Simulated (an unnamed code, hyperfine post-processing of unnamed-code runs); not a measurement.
# LiNiPO4: isotropic lines and sites in a paramagnetic 31P spectrum

Calculated values: DFT, PBEsol+U, plane-wave PAW, default files (PAW set soft_2), collinear spin, scalar-relativistic (unnamed code), contact and point-dipole shifts scaled to 340 K with Θ = 0 K (a pure Curie law); spin-only moments, above the ordering temperature.

```cif
data_structure
_symmetry_space_group_name_H-M 'P 1'
_symmetry_Int_Tables_number 1
_cell_length_a 9.9497
_cell_length_b 4.9186
_cell_length_c 7.0170
_cell_angle_alpha 90.000
_cell_angle_beta 90.000
_cell_angle_gamma 90.000
_cell_volume 343.40
loop_
_atom_site_label
_atom_site_type_symbol
_atom_site_fract_x
_atom_site_fract_y
_atom_site_fract_z
_atom_site_occupancy
Ni1 Ni 0.35314 0.71633 0.28794 1
Ni2 Ni 0.14686 0.21633 0.78794 1
Ni3 Ni 0.85314 0.78367 0.28794 1
Ni4 Ni 0.64686 0.28367 0.78794 1
P5 P 0.60035 0.79437 0.53662 1
P6 P 0.10035 0.70563 0.53662 1
P7 P 0.39965 0.20563 0.03662 1
P8 P 0.89965 0.29437 0.03662 1
O9 O 0.05224 0.22849 0.03537 1
O10 O 0.83696 0.17148 0.22002 1
O11 O 0.16304 0.82852 0.72002 1
O12 O 0.87469 0.60643 0.03838 1
O13 O 0.37469 0.89357 0.03838 1
O14 O 0.62531 0.10643 0.53838 1
O15 O 0.66304 0.67148 0.72002 1
O16 O 0.83349 0.17879 0.85323 1
O17 O 0.16651 0.82121 0.35323 1
O18 O 0.33696 0.32852 0.22002 1
O19 O 0.33349 0.32121 0.85323 1
O20 O 0.55224 0.27151 0.03537 1
O21 O 0.66651 0.67879 0.35323 1
O22 O 0.12531 0.39357 0.53838 1
O23 O 0.44776 0.72849 0.53537 1
O24 O 0.94776 0.77151 0.53537 1
Li25 Li 0.15359 0.20857 0.28661 1
Li26 Li 0.84641 0.79143 0.78661 1
Li27 Li 0.34641 0.70857 0.78661 1
Li28 Li 0.65359 0.29143 0.28661 1
```

31P MAS at 11.7 T (201.8 MHz), 20 kHz, 340 K; contact and dipolar shift alone, no orbital or quadrupolar part; lines under 1.5 % of the strongest are left out. Lines of the NMR spectrum (strongest = 100):

```tsv
position (ppm)	intensity
2439.4	11
2538.5	100
2637.6	8.4
2736.7	2.2
```

**Question.** Which lines are isotropic ones rather than spinning sidebands, and which P atoms give them?

Sidebands are spaced by 99 ppm (the spinning rate over the resonance of 201.8 MHz). An isotropic line need not be the tallest: it is the area-weighted centre of its own family of sidebands, and the one that stays put when the rate is changed. Isotropic shifts: 2539 ppm for atom 5 and the 3 atoms equivalent to it (4 Ni through links of 117 to 123° (4)), reduced anisotropy 114 ppm.

The run (unnamed code, SCF and fields at the nuclei, PBEsol+U, spin-polarised, LiNiPO4, 28 atoms, k-mesh 2×4×3, cutoff 420 eV) took 73 s on 4 threads of Arm Neoverse V2, shared host.

[Logs are printed without paths, hosts, clocks, repeated set-up lines and the standing remarks that a program may print on its own settings, such as how far it seeks lower states.]

[Hosts, paths, dates, database ids (printed as entryN), source tags and the programs' standing remarks are cut or masked in the printed files.]
